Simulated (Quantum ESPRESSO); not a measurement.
**Collinear magnetic orders of Ce2O3 with Quantum ESPRESSO**

A self-consistent run ends on one state, which hangs on the start. Several orders of Ce2O3 are started in Quantum ESPRESSO and their energies compared.

Calculated with Quantum ESPRESSO 7.5; PBE; plane waves with SSSP 1.3 efficiency PBE potentials, no spin-orbit coupling.

### Step 1. Starting point

The structure is trigonal, space group P-3m1 (No. 164). Conventional cell: a = 3.871 Å, b = 3.871 Å, c = 5.896 Å, α = 90.00°, β = 90.00°, γ = 120.00°. Ce has 7 O at 2.33 to 2.64 Å nearest. Nearest to O lie 4 Ce at 2.33 to 2.42 Å. Nearest to O lie 6 Ce at 2.64 Å. Farther neighbours and most contacts between anions are not listed.

The cell comes from Materials Project 2023-11-01, a database of computed structures, and need not be the stable phase.

### Step 2. Run 1, typed as ferro ++

The signs are those of the starting moments on the seeded atoms, the atoms that are given a moment.

pw.in reads:

```
&CONTROL
  calculation = 'scf'
  prefix = 'pwscf'
  outdir = './tmp'
  pseudo_dir = './pseudo'
  disk_io = 'nowf'
/
&SYSTEM
  ibrav = 0
  celldm(1) = 8
  nat = 5
  ntyp = 2
  ecutwfc = 55
  ecutrho = 440
  nbnd = 31
  occupations = 'smearing'
  smearing = 'fd'
  degauss = 0.00734986
  nspin = 2
  starting_magnetization(1) = 0.0833
  starting_magnetization(2) = 0
/
&ELECTRONS
  conv_thr = 1d-08
  electron_maxstep = 150
  mixing_beta = 0.3
/
ATOMIC_SPECIES
Ce    140.1160 Ce.paw.z_12.atompaw.wentzcovitch.v1.2.upf
O      15.9990 O.pbe-n-kjpaw_psl.0.1.UPF
CELL_PARAMETERS alat
   0.9143874371485    0.0000000000000    0.0000000000000
  -0.4571937185743    0.7918827494667    0.0000000000000
   0.0000000000000    0.0000000000000    1.3926744690921
ATOMIC_POSITIONS crystal
Ce      0.6666666700    0.3333333300    0.7613077200
Ce      0.3333333300    0.6666666700    0.2386922800
O       0.6666666700    0.3333333300    0.3511116200
O       0.3333333300    0.6666666700    0.6488883800
O       0.0000000000    0.0000000000    0.0000000000
K_POINTS automatic
6 6 6 0 0 0
```

Launch:

```sh
$ OMP_NUM_THREADS=1 mpirun -n 2 pw.x -nk 2 -in pw.in > pw.out
```

The log of the run:

```text
Program PWSCF v.7.5 starts

     file Ce.paw.z_12.atompaw.wentzcovitch.v1.2.upf: wavefunction(s)  6S 0P 5D 0D 4F 0F renormalized
     file O.pbe-n-kjpaw_psl.0.1.UPF: wavefunction(s)  2P renormalized
     Message from routine setup:
     using ibrav=0 with symmetry is DISCOURAGED, use correct ibrav instead

     K-points division:     npool     =       2
     Subspace diagonalization in iterative solution of the eigenvalue problem:

     G-vector sticks info
     --------------------
     sticks:   dense  smooth     PW     G-vecs:    dense   smooth      PW
     Sum        1627     817    241                80613    28541    4577

     Using Slab Decomposition

     bravais-lattice index     =            0
     lattice parameter (alat)  =       8.0000  a.u.
     unit-cell volume          =     516.3102 (a.u.)^3
     number of atoms/cell      =            5
     number of atomic types    =            2
     number of electrons       =        42.00
     number of Kohn-Sham states=           31
     kinetic-energy cutoff     =      55.0000  Ry
     charge density cutoff     =     440.0000  Ry
     scf convergence threshold =      1.0E-08
     mixing beta               =       0.3000
     number of iterations used =            8  plain     mixing
     Exchange-correlation= SLA  PW   PBX  PBC
                           (   1   4   3   4   0   0   0)

     celldm(1)=   8.000000  celldm(2)=   0.000000  celldm(3)=   0.000000
     celldm(4)=   0.000000  celldm(5)=   0.000000  celldm(6)=   0.000000

     crystal axes: (cart. coord. in units of alat)
               a(1) = (   0.914387   0.000000   0.000000 )
               a(2) = (  -0.457194   0.791883   0.000000 )
               a(3) = (   0.000000   0.000000   1.392674 )

     reciprocal axes: (cart. coord. in units 2 pi/alat)
               b(1) = (  1.093628  0.631407 -0.000000 )
               b(2) = (  0.000000  1.262813  0.000000 )
               b(3) = (  0.000000 -0.000000  0.718043 )

     PseudoPot. # 1 for Ce read from file:
     Ce.paw.z_12.atompaw.wentzcovitch.v1.2.upf
     Pseudo is Projector augmented-wave + core cor, Zval = 12.0
     Generated using ATOMPAW code
     Shape of augmentation charge: BESSEL
     Using radial grid of 1102 points,  8 beta functions with:
                l(1) =   0
                l(2) =   0
                l(3) =   1
                l(4) =   1
                l(5) =   2
                l(6) =   2
                l(7) =   3
                l(8) =   3
     Q(r) pseudized with 0 coefficients

     PseudoPot. # 2 for O  read from file:
     O.pbe-n-kjpaw_psl.0.1.UPF
     Pseudo is Projector augmented-wave + core cor, Zval =  6.0
     Generated using "atomic" code by A. Dal Corso  v.5.0.99 svn rev. 10869
     Shape of augmentation charge: BESSEL
     Using radial grid of 1095 points,  4 beta functions with:
                l(1) =   0
                l(2) =   0
                l(3) =   1
                l(4) =   1
     Q(r) pseudized with 0 coefficients

     atomic species   valence    mass     pseudopotential
     Ce               12.00   140.11600     Ce( 1.00)
     O                 6.00    15.99900     O ( 1.00)

     Starting magnetic structure
     atomic species   magnetization
     Ce              0.083
     O               0.000

     12 Sym. Ops., with inversion, found

   Cartesian axes

     site n.     atom                  positions (alat units)
         1        Ce     tau(   1) = (   0.4571937   0.2639609   1.0602538  )
         2        Ce     tau(   2) = (  -0.0000000   0.5279218   0.3324206  )
         3        O      tau(   3) = (   0.4571937   0.2639609   0.4889842  )
         4        O      tau(   4) = (  -0.0000000   0.5279218   0.9036903  )
         5        O      tau(   5) = (   0.0000000   0.0000000   0.0000000  )

     number of k points=    34  Fermi-Dirac smearing, width (Ry)=  0.0073
                       cart. coord. in units 2pi/alat
        k(    1) = (   0.0000000   0.0000000   0.0000000), wk =   0.0046296
        k(    2) = (   0.0000000   0.0000000   0.1196738), wk =   0.0092593
        k(    3) = (   0.0000000   0.0000000   0.2393476), wk =   0.0092593
        k(    4) = (   0.0000000   0.0000000  -0.3590214), wk =   0.0046296
        k(    5) = (   0.0000000   0.2104689   0.0000000), wk =   0.0277778
        [... 29 further k-points ...]

     Dense  grid:    80613 G-vectors     FFT dimensions: (  50,  50,  75)

     Smooth grid:    28541 G-vectors     FFT dimensions: (  36,  36,  54)

     Generating pointlists ...
     new r_m :   0.2271 (alat units)  1.8171 (a.u.) for type    1
     new r_m :   0.2271 (alat units)  1.8171 (a.u.) for type    2

     Initial potential from superposition of free atoms

     starting charge      41.9860, renormalised to      42.0000
     Starting wfcs are   76 randomized atomic wfcs
     Checking if some PAW data can be deallocated...

     Self-consistent Calculation

     iteration #  1     ecut=    55.00 Ry     beta= 0.30
     Davidson diagonalization with overlap
     ethr =  1.00E-02,  avg # of iterations =  1.2

     total energy              =   -1089.90466618 Ry
     estimated scf accuracy    <       1.79983172 Ry

     total magnetization       =     1.72 Bohr mag/cell
     absolute magnetization    =     1.77 Bohr mag/cell

     iteration #  2     ecut=    55.00 Ry     beta= 0.30
     Davidson diagonalization with overlap
     ethr =  4.29E-03,  avg # of iterations =  2.2

     total energy              =   -1090.06943707 Ry
     estimated scf accuracy    <       0.14013642 Ry

     total magnetization       =     2.00 Bohr mag/cell
     absolute magnetization    =     2.32 Bohr mag/cell

     iteration #  3     ecut=    55.00 Ry     beta= 0.30
     Davidson diagonalization with overlap
     ethr =  3.34E-04,  avg # of iterations =  5.9

     total energy              =   -1089.96962666 Ry
     estimated scf accuracy    <       0.05764024 Ry

     total magnetization       =     2.00 Bohr mag/cell
     absolute magnetization    =     2.23 Bohr mag/cell

     [... further iterations left out ...]

     iteration # 20     ecut=    55.00 Ry     beta= 0.30
     Davidson diagonalization with overlap
     ethr =  2.82E-10,  avg # of iterations =  2.6

     negative rho (up, down):  0.000E+00 3.388E-03

     total energy              =   -1089.86041196 Ry
     estimated scf accuracy    <       0.00000034 Ry

     total magnetization       =     1.97 Bohr mag/cell
     absolute magnetization    =     2.13 Bohr mag/cell

     iteration # 21     ecut=    55.00 Ry     beta= 0.30
     Davidson diagonalization with overlap
     ethr =  2.82E-10,  avg # of iterations =  7.8

     negative rho (up, down):  0.000E+00 3.390E-03

     total energy              =   -1089.86041214 Ry
     estimated scf accuracy    <       0.00000017 Ry

     total magnetization       =     1.97 Bohr mag/cell
     absolute magnetization    =     2.13 Bohr mag/cell

     iteration # 22     ecut=    55.00 Ry     beta= 0.30
     Davidson diagonalization with overlap
     ethr =  2.82E-10,  avg # of iterations =  3.0

     negative rho (up, down):  0.000E+00 3.390E-03

     total energy              =   -1089.86041216 Ry
     estimated scf accuracy    <       0.00000005 Ry

     total magnetization       =     1.97 Bohr mag/cell
     absolute magnetization    =     2.13 Bohr mag/cell

     iteration # 23     ecut=    55.00 Ry     beta= 0.30
     Davidson diagonalization with overlap
     ethr =  1.10E-10,  avg # of iterations =  7.8

     negative rho (up, down):  0.000E+00 3.391E-03

     Magnetic moment per site  (integrated on atomic sphere of radius R)
     atom   1 (R=0.227)  charge=  7.1652  magn=  0.8196
     atom   2 (R=0.227)  charge=  7.1652  magn=  0.8196
     atom   3 (R=0.227)  charge=  6.2109  magn= -0.0182
     atom   4 (R=0.227)  charge=  6.2109  magn= -0.0182
     atom   5 (R=0.227)  charge=  6.0700  magn= -0.0370

     End of self-consistent calculation

     [... lines left out ...]
     the Fermi energy is    14.0209 ev

!    total energy              =   -1089.86041219 Ry
     total all-electron energy =     -1416.401089 Ry
     estimated scf accuracy    <          4.8E-09 Ry
     smearing contrib. (-TS)   =      -0.02079278 Ry
     internal energy E=F+TS    =   -1089.83961941 Ry

     The total energy is F=E-TS. E is the sum of the following terms:
     one-electron contribution =     -19.10040362 Ry
     hartree contribution      =      42.59472675 Ry
     xc contribution           =     -50.25209012 Ry
     ewald contribution        =    -224.74916394 Ry
     one-center paw contrib.   =    -838.33268848 Ry

     total magnetization       =     1.97 Bohr mag/cell
     absolute magnetization    =     2.13 Bohr mag/cell

     convergence has been achieved in  23 iterations

=------------------------------------------------------------------------------=
   JOB DONE.
=------------------------------------------------------------------------------=
```

Elapsed: 4.9 min, on 2 MPI ranks of Arm Neoverse V2, shared host; peak memory 1.1 GiB; 9.8 min of CPU time.

Spin moment in the atom's sphere by atom:

```
atom  spin moment in the atom's sphere (μB)
 Ce1                                  0.820
 Ce2                                  0.820
  O3                                 -0.018
  O4                                 -0.018
  O5                                 -0.037
```

Numbers from this step:

- smearing term TS: 0.2829 eV
- magnetization: 1.97 μB
- absolute magnetization: 2.134 μB
- final state: ferromagnetic

(Part 1 of 2 ends here.)

[Logs and program files are shortened in this print: banners, set-up blocks, solver, clock and traceback lines can be left out without a mark of their own.]

[Logs are printed without paths, hosts, clocks, repeated set-up lines and the standing remarks that a program may print on its own settings, such as how far it seeks lower states.]

[Hosts, paths, dates, database ids (printed as entryN), source tags and the programs' standing remarks are cut or masked in the printed files.]

[Where a cell is said to come from a database of computed structures, the database is the Materials Project.]
